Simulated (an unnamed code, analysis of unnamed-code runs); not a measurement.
# V_S in MgS (Fm-3m), charge +1

One charge state (+1) of a vacancy in MgS (Fm-3m), run in a cell of 128 host atoms with 1 S taken out.

Method: plane-wave PAW DFT, PBEsol; relaxation and single points of a defect supercell at fixed charge in a uniform background, in the unnamed code.

**1. The structure**

The cell holds 127 atoms: 64 Mg and 63 S. Its edges and angles: a = 14.657 Å, b = 14.657 Å, c = 14.657 Å, α = 60.0°, β = 60.0°, γ = 60.0°. It derives from MgS (space group Fm-3m). Nearest the centre at fractional (0.375, 0.375, 0.625): Mg46 at 2.59 Å, Mg52 at 2.59 Å, Mg54 at 2.59 Å, Mg78 at 2.59 Å, Mg76 at 2.59 Å, Mg84 at 2.59 Å, S40 at 3.66 Å, S14 at 3.66 Å. The cell carries charge +1.

Known beforehand: the electronic dielectric constant, 5.53, and the static one, 14.81, from a response run on this crystal (DFPT, PBEsol) at that run's own cell.

The cell's shortest repeat is 14.7 Å.

The total moment is held at 1 μB.

**2. Relaxing the atoms, PBEsol**

Random displacements of about 0.05 Å break the site symmetry at the start, so that the relaxation can reach a distorted minimum if there is one. Forces are taken at the zone centre alone. The cell holds 1 electron fewer than the neutral one, with a uniform background that keeps it neutral on the whole. The electron count is odd, so at least one spin is unpaired; this run locks the moment at 1 μB.

File qp1_M1.relax_smeared/input.yaml:

```yaml
crystal:
  lattice:
    - [0.0, 2.59095128, 2.59095128]
    - [2.59095128, 0.0, 2.59095128]
    - [2.59095128, 2.59095128, 0.0]
  atoms:
    - { symbol: Mg, position: [0.0, 0.0, 0.0] }
    - { symbol: S, position: [0.5, 0.5, 0.5] }
  supercell: [4, 4, 4]
  defects: [{ vacancy: 45 }]
total_charge: 1
basis:
  ecutwfc: 420
  xc_grid: 2
hamiltonian:
  xc: pbesol
kpoints:
  mp_grid: { grid: [1, 1, 1] }
magnetization:
  spin_polarized: true
  initial_magnetization: 1
  spin_locking: { lock_magnetization: hard }
scf:
  occupations: { method: fermi_dirac, width: 0.01 }
  max_iter: 80
output:
  forces: true
  charged_corrections: { epsilon: 5.53, static_epsilon: 14.81 }
relax:
  f_tol: 0.01
  max_steps: 80
  random_displacement: { amplitude: 0.05, seed: 7 }
checkpoint:
  write: "../qp1_M1.relax_smeared.run"
  compress: false
  write_wavefunctions: true
  write_every: 100000
```

Run with:

```console
$ dft run input.yaml --threads 4 --pin off --max-ram 15073MiB --backend cpu --events-out ev --progress --plain --runs-dir out
```

Numbers of over 12 decimals in the logs are rounded to 6 here.

What it wrote:

```text
[... repeated set-up lines and file paths are left out, and long positions are rounded to six places ...]
Engine: dft, aarch64-unknown-linux-gnu
Pseudopotentials: kind: paw
Pseudopotential: Mg, paw, valence charge 10, recommended cutoff 420 eV (normal), Mg.paw
Pseudopotential: S, paw, valence charge 6, recommended cutoff 420 eV (normal), S.paw
Functional definition: PBEsol
  exchange = pbesol_x
  correlation = pbesol_c
Crystal: 127 atoms, lattice volume = 2226.321 Å³
Basis set: ecut = 420 eV, 43599 PW (Γ), exchange–correlation on 200×200×200 points (8 copies of the dense FFT grid, shifted against one another)
Bands: 636, of which v1, the nominal top of the filled ones, is band 509 counted from 1 (508 counted from 0)
Symmetry: 1 space group operations
k-points: 1
Non-local potential: Mg, projectors of the file, l = 0: 3, l = 1: 2, l = 2: 1
Non-local potential: S, projectors of the file, l = 0: 2, l = 1: 2, l = 2: 2
PAW form: soft (Blöchl's): semilocal exchange-correlation on the pseudo side does not see the compensation charge
PAW frozen core: Mg, regenerated for the run's functional, and the local potential with it (the file was generated under x = pbe(κ = 0.804, μ = 0.219515), c = pbe(β = 0.066725))
PAW frozen core: S, regenerated for the run's functional, and the local potential with it (the file was generated under x = pbe(κ = 0.804, μ = 0.219515), c = pbe(β = 0.066725))
PAW one-centre angular grid: Mg, 110 points (default); XC on 64 Gauss nodes
PAW one-centre angular grid: S, 110 points (default); XC on 64 Gauss nodes
Initial density: superposition of atomic densities (chi_scale 0.1, normalization cell, long waves kept (reshape's long-wave potential 0.18 eV rms))
Starting moments: Σ|m| = 1 μB on 127 of 127 sites
Initial wavefunctions: pseudopotential atomic-orbital guess
Functional: x = pbesol(κ = 0.804, μ = 0.123457), c = pbesol(β = 0.046)
iter 1 solved again at ethr=1.80e-3 eV; its pass at ethr=3.10e-3 eV (dr2=1.83e1 eV) is discarded
SCF iter   1: F=—  HF=-178311.561473 eV  |F-HF|=—  |Δ(HF+E_count)|=         —  Δρ=1.83e-2 (↑1.72e-2 ↓1.83e-2)  dr2=1.83e1  dr2_m=3.22e-2  M=1.000 μB ∫|m|=1.019 μB  β_m=0.30  ethr=1.80e-3  ⟨swp⟩=14.0  Hψ=9315  notcnv=0  defer=8
preconditioner: auto → Resta (q_TF=auto, 2.394 Å⁻¹)  ε∞=4.0  [insulator: Δε(μ)=1.239 eV  Ē_g=10.211 eV  σ=0.010 eV  W_gap=1.00  n_scr=530 (ndim 8)  ℏωp=17.7 eV  f_vac=0.000  D(μ)=0.00/eV (n_scr^D=0)  ε∞_Penn≈4.0]
spin=Collinear: Resta preconditioning applied to the charge; magnetization (m = ρ↑ − ρ↓) channel mixes plain (no charge-response kernel on spin).
SCF iter   2: F=—  HF=-178309.690646 eV  |F-HF|=—  |Δ(HF+E_count)|=    1.87e0  Δρ=1.28e-2 (↑1.21e-2 ↓1.28e-2)  dr2=9.14e0  dr2_m=1.80e-2  M=1.000 μB ∫|m|=1.021 μB  β_m=0.63  ethr=1.80e-3  ⟨swp⟩=2.0  Hψ=1476  notcnv=0  defer=231
SCF iter   3: F=—  HF=-178309.526171 eV  |F-HF|=—  |Δ(HF+E_count)|=   1.64e-1  Δρ=1.70e-3 (↑1.66e-3 ↓1.70e-3)  dr2=1.98e-1  dr2_m=3.46e-4  M=1.000 μB ∫|m|=1.054 μB  β_m=0.75  ethr=8.99e-4  ⟨swp⟩=3.0  Hψ=1932  notcnv=0  defer=244
SCF iter   4: F=—  HF=-178309.616122 eV  |F-HF|=—  |Δ(HF+E_count)|=   9.00e-2  Δρ=2.93e-4 (↑2.81e-4 ↓2.93e-4)  dr2=4.11e-3  dr2_m=1.09e-5  M=1.000 μB ∫|m|=1.061 μB  β_m=0.87  ethr=1.94e-5  ⟨swp⟩=3.0  Hψ=1630  notcnv=0  defer=244
SCF iter   5: F=—  HF=-178309.618853 eV  |F-HF|=—  |Δ(HF+E_count)|=   2.73e-3  Δρ=4.93e-5 (↑4.83e-5 ↓4.93e-5)  dr2=2.67e-4  dr2_m=1.23e-7  M=1.000 μB ∫|m|=1.059 μB  β_m=0.89  ethr=4.05e-7  ⟨swp⟩=2.0  Hψ=1548  notcnv=0  defer=244
SCF iter   6: F=—  HF=-178309.618855 eV  |F-HF|=—  |Δ(HF+E_count)|=   1.69e-6  Δρ=1.25e-5 (↑1.25e-5 ↓1.24e-5)  dr2=1.60e-5  dr2_m=6.10e-9  M=1.000 μB ∫|m|=1.059 μB  β_m=0.95  ethr=2.63e-8  ⟨swp⟩=2.5  Hψ=2119  notcnv=0  defer=244
SCF iter   7: F=-178309.618861 eV  HF=-178309.618861 eV  |F-HF|=3.14e-7  |Δ(HF+E_count)|=   6.03e-6  Δρ=3.12e-6 (↑2.81e-6 ↓3.12e-6)  dr2=1.26e-6  dr2_m=2.44e-9  M=1.000 μB ∫|m|=1.059 μB  ethr=2.46e-10  ⟨swp⟩=3.5  Hψ=3315  notcnv=0
SCF 1 converged in 7 iterations: F = -178309.618861 eV  dr2 = 1.26e-6
  greatest PAW one-centre occupation: 1.000 electrons in one spin orbital (limit 2), on the Mg atom at site 99 (counted from 0), in its partial waves of l = 0
relax step   1: F+E_penalty+E_count = -178309.61886086 eV  Δ(F+E_penalty+E_count) = +0.000e0 eV  max|allowed force component| = 7.851e-1 eV/Å  Δτ_max = 0.0000 Å  (7 SCF iters, dr2 threshold 2.50e-6 eV, accepted)
[... the SCF cycles and remarks between the steps are left out from here to the last step ...]
relax step   2: F+E_penalty+E_count = -178310.61150996 eV  Δ(F+E_penalty+E_count) = -9.926e-1 eV  max|allowed force component| = 2.573e-1 eV/Å  Δτ_max = 0.1702 Å  (5 SCF iters, dr2 threshold 3.85e-5 eV, accepted)
relax step   3: F+E_penalty+E_count = -178310.84267440 eV  Δ(F+E_penalty+E_count) = -2.312e-1 eV  max|allowed force component| = 2.580e-2 eV/Å  Δτ_max = 0.0693 Å  (6 SCF iters, dr2 threshold 4.14e-6 eV, accepted)
SCF iter   1: F=—  HF=-178310.844575 eV  |F-HF|=—  |Δ(HF+E_count)|=         —  Δρ=1.12e-4 (↑1.04e-4 ↓1.12e-4)  dr2=1.45e-3  dr2_m=1.48e-6  M=1.000 μB ∫|m|=1.062 μB  β_m=0.30  ethr=1.44e-6  ⟨swp⟩=6.0  Hψ=3414  notcnv=0  defer=244
SCF iter   2: F=—  HF=-178310.844406 eV  |F-HF|=—  |Δ(HF+E_count)|=   1.70e-4  Δρ=7.90e-5 (↑7.31e-5 ↓7.90e-5)  dr2=5.92e-4  dr2_m=7.10e-7  M=1.000 μB ∫|m|=1.062 μB  β_m=0.59  ethr=1.43e-7  ⟨swp⟩=1.5  Hψ=1465  notcnv=0  defer=244
SCF iter   3: F=—  HF=-178310.844261 eV  |F-HF|=—  |Δ(HF+E_count)|=   1.45e-4  Δρ=1.36e-5 (↑1.28e-5 ↓1.36e-5)  dr2=1.29e-5  dr2_m=1.72e-8  M=1.000 μB ∫|m|=1.062 μB  β_m=0.78  ethr=5.82e-8  ⟨swp⟩=2.0  Hψ=1917  notcnv=0  defer=244
SCF iter   4: F=—  HF=-178310.844200 eV  |F-HF|=—  |Δ(HF+E_count)|=   6.02e-5  Δρ=1.95e-6 (↑1.78e-6 ↓1.95e-6)  dr2=5.61e-7  dr2_m=8.87e-10  M=1.000 μB ∫|m|=1.061 μB  β_m=0.89  ethr=1.27e-9  ⟨swp⟩=2.0  Hψ=2029  notcnv=0  defer=244
SCF iter   5: F=-178310.844200 eV  HF=-178310.844200 eV  |F-HF|=3.10e-8  |Δ(HF+E_count)|=   1.86e-8  Δρ=5.08e-7 (↑4.39e-7 ↓5.08e-7)  dr2=5.97e-8  dr2_m=1.38e-10  M=1.000 μB ∫|m|=1.061 μB  ethr=9.83e-12  ⟨swp⟩=4.0  Hψ=3385  notcnv=0
SCF 4 converged in 5 iterations: F = -178310.844200 eV  dr2 = 5.97e-8
relax step   4: F+E_penalty+E_count = -178310.84420029 eV  Δ(F+E_penalty+E_count) = -1.526e-3 eV  max|allowed force component| = 1.768e-3 eV/Å  Δτ_max = 0.0068 Å  (5 SCF iters, accepted)
NSCF: frozen V_eff on 1 k-points
the band table was solved once a step of the walk had ended and its energy, with any forces and stress, was formed, with the checks that follow a solve (4949 applications of the Hamiltonian). They found nothing against the state; [...]
SCF converged after 5 iterations
Magnetization: 1.0000 μB (509.0000 up, 508.0000 down)
Absolute magnetization: 1.0610 μB (∫|ρ↑−ρ↓|, with the PAW one-centre terms)
Spin contamination: 0.0030 ħ² per cell (⟨S²⟩ above its minimum at these occupations)
Per-site moments (μB) at R_I (Å): [(1.4088678808554342e-5, 1.062769), (8.670406571139108e-5, 1.065394), (-2.0277332452341073e-5, 1.068039), [... 124 left out ...]
Free energy (F): -178310.844200 eV
Harris-Foulkes:  -178310.844200 eV  (|F-HF|=3.10e-8)
Internal energy: -178310.844200 eV  (E = F + TS)
E sigma→0 (E₀):  -178310.844200 eV
Fermi energy:    8.135712 (↑ 8.436199, ↓ 7.479431) eV
--- Per-component energies (eV) ---
  E_band       = -21120.944880
  E_kinetic    = 11744.454327
  E_local      = -106815.903342  (includes V_loc(G=0)·N_el)
  E_nonlocal   = 7920.225849
  E_hartree    = 38052.015411
  E_xc         = -7987.705924
  E_vxc        = -8013.337237  (∫ρ·V_xc dr)
  E_paw        = -54820.475445  (= ΣΔE_a)
  E_vpaw       = -2060.422453  (= ΣTr[D̂ρ^β])
  E_aug_tail   = -0.000159  (compensation charges beyond the density's cutoff)
  E_ewald      = -66411.124909
  E_core_change = 7.669991  (= ΣΔE_core)
  E_smearing   = -0.000000  (= −TS)
  E_closure    = -0.000000  (closes the sum)
  E_deformation_potential = 13.558949  (in the stress; not in F)
  Σ components = -178310.844200   (vs F -178310.844200, Δ=0.00e0)
--- Forces (eV/Å), atoms counted from 1 ---
  atom   1  Mg     0.00013872    -0.00011460     0.00015996
  atom   2  S     -0.00046981    -0.00054264     0.00072402
  [... 11 atoms left out ...]
  atom  14  S     -0.00008605     0.00055120     0.00056053
  [... 23 atoms left out ...]
  atom  38  S      0.00074328    -0.00002292     0.00045054
  [... 1 atom left out ...]
  atom  40  S     -0.00000323    -0.00030672     0.00078790
  [... 3 atoms left out ...]
  atom  44  S      0.00133421     0.00117349     0.00029126
  [... 1 atom left out ...]
  atom  46  Mg     0.00011639     0.00004517    -0.00068495
  [... 5 atoms left out ...]
  atom  52  Mg    -0.00037077    -0.00127259    -0.00043923
  [... 1 atom left out ...]
  atom  54  Mg     0.00125925    -0.00003921    -0.00026076
  [... 21 atoms left out ...]
  atom  76  Mg    -0.00091844    -0.00003905    -0.00026241
  [... 1 atom left out ...]
  atom  78  Mg    -0.00036454     0.00026520    -0.00043575
  [... 5 atoms left out ...]
  atom  84  Mg     0.00024649     0.00028683     0.00176730
  [... 43 atoms left out ...]
  max |Σ_I F_I| component: 3.99e-5 eV/Å
--- Charged-cell corrections in eV (Makov–Payne, q = +1.000 e, ε = 14.810) ---
  F (periodic)     = -178310.844200  (uncorrected; the corrections below are reported, never added to it)
  E_corr1          = +0.107534  (monopole, q²α_M/2εL)
  F Makov-Payne    = -178310.736667  (F + E_corr1; no measured alignment; for a localised charge, not one spread in a band: unchecked)
  no potential alignment in this run, which stands beside a crystal: run the host's input off dft write-host-input, and read the two finished runs by dft place-levels (neither reads a slab, a wire or a sheet, whose cell leaves a vacuum)
--- Band table (eV) ---
  k-point 0 ↑: bands = ["-68.0366", "-68.0366", "-68.0366", "-68.0365", [... 628 left out ...] "14.1162", "14.1162", "14.1376", "14.1376"]
  k-point 0 ↓: bands = ["-68.0307", "-68.0307", "-68.0306", "-68.0305", [... 628 left out ...] "14.1192", "14.1192", "14.1402", "14.1402"]
--- Relaxed structure (4 steps of the walk, 4 accepted, 0 SCFs on fresh bases) ---
  F+E_penalty+E_count = -178310.84420029 eV   max|allowed force component| = 1.768e-3 eV/Å
  atoms:
    - { symbol: Mg, position: [-0.000712, -0.000578, 0.000682] }
    - { symbol: S, position: [0.125102, 0.125245, 0.124530] }
    [... 11 atoms left out ...]
    - { symbol: S, position: [0.128024, 0.375102, 0.625016] }
    [... 23 atoms left out ...]
    - { symbol: S, position: [0.374953, 0.128168, 0.625011] }
    [... 1 atom left out ...]
    - { symbol: S, position: [0.374945, 0.128173, 0.871946] }
    [... 3 atoms left out ...]
    - { symbol: S, position: [0.374944, 0.375097, 0.378074] }
    [... 1 atom left out ...]
    - { symbol: Mg, position: [0.244675, 0.244820, 0.755290] }
    [... 5 atoms left out ...]
    - { symbol: Mg, position: [0.244686, 0.505378, 0.494749] }
    [... 1 atom left out ...]
    - { symbol: Mg, position: [0.244682, 0.505372, 0.755279] }
    [... 21 atoms left out ...]
    - { symbol: Mg, position: [0.505221, 0.244831, 0.494744] }
    [... 1 atom left out ...]
    - { symbol: Mg, position: [0.505230, 0.244832, 0.755298] }
    [... 5 atoms left out ...]
    - { symbol: Mg, position: [0.505209, 0.505355, 0.494750] }
    [... 43 atoms left out ...]
```

It took 8.8 min on 4 threads of Arm Neoverse N1, shared host; peak memory 7.4 GiB; 35 min of CPU time.

Step by step:

```tsv
step	energy less that of the first step (eV)	largest force component (eV/Å)
1	0.0000	0.7851
2	-0.9926	0.2573
3	-1.2238	0.0258
4	-1.2253	0.0018
```

The atoms that moved most (Å, from the sites as typed, ahead of the random displacement):

```tsv
atom	dx	dy	dz	length
Mg78	0.000	0.109	0.000	0.109
Mg46	0.000	0.000	-0.109	0.109
Mg76	-0.109	0.000	0.000	0.109
Mg54	0.109	0.000	0.000	0.109
Mg52	0.000	-0.109	0.000	0.109
Mg84	0.000	0.000	0.109	0.109
S14	0.000	0.032	0.032	0.045
S40	0.000	-0.032	0.032	0.045
```

The largest force component ends at 0.0018 eV/Å, within the tolerance of 0.01 eV/Å. The energy fell by 1.23 eV, counted from the randomly displaced start.

The atoms nearest to the centre after the run:

```tsv
atom	distance (Å)
Mg76	2.699
Mg46	2.700
Mg78	2.700
Mg84	2.700
Mg52	2.700
Mg54	2.701
S38	3.618
S69	3.618
S40	3.619
S75	3.619
S44	3.619
S14	3.619
S77	3.619
S47	3.620
S16	3.620
S51	3.620
```

(Part 1 of 2 ends here.)

[Logs are printed without paths, hosts, clocks, repeated set-up lines and the standing remarks that a program may print on its own settings, such as how far it seeks lower states.]

[Hosts, paths, dates, database ids (printed as entryN), source tags and the programs' standing remarks are cut or masked in the printed files.]

[A defect's name tells the site on which it was built; relaxed atoms can leave that site.]

[For some hosts the program warned that the k-mesh of the response run may be too coarse for force constants and the static dielectric constant; such warnings are not shown here.]
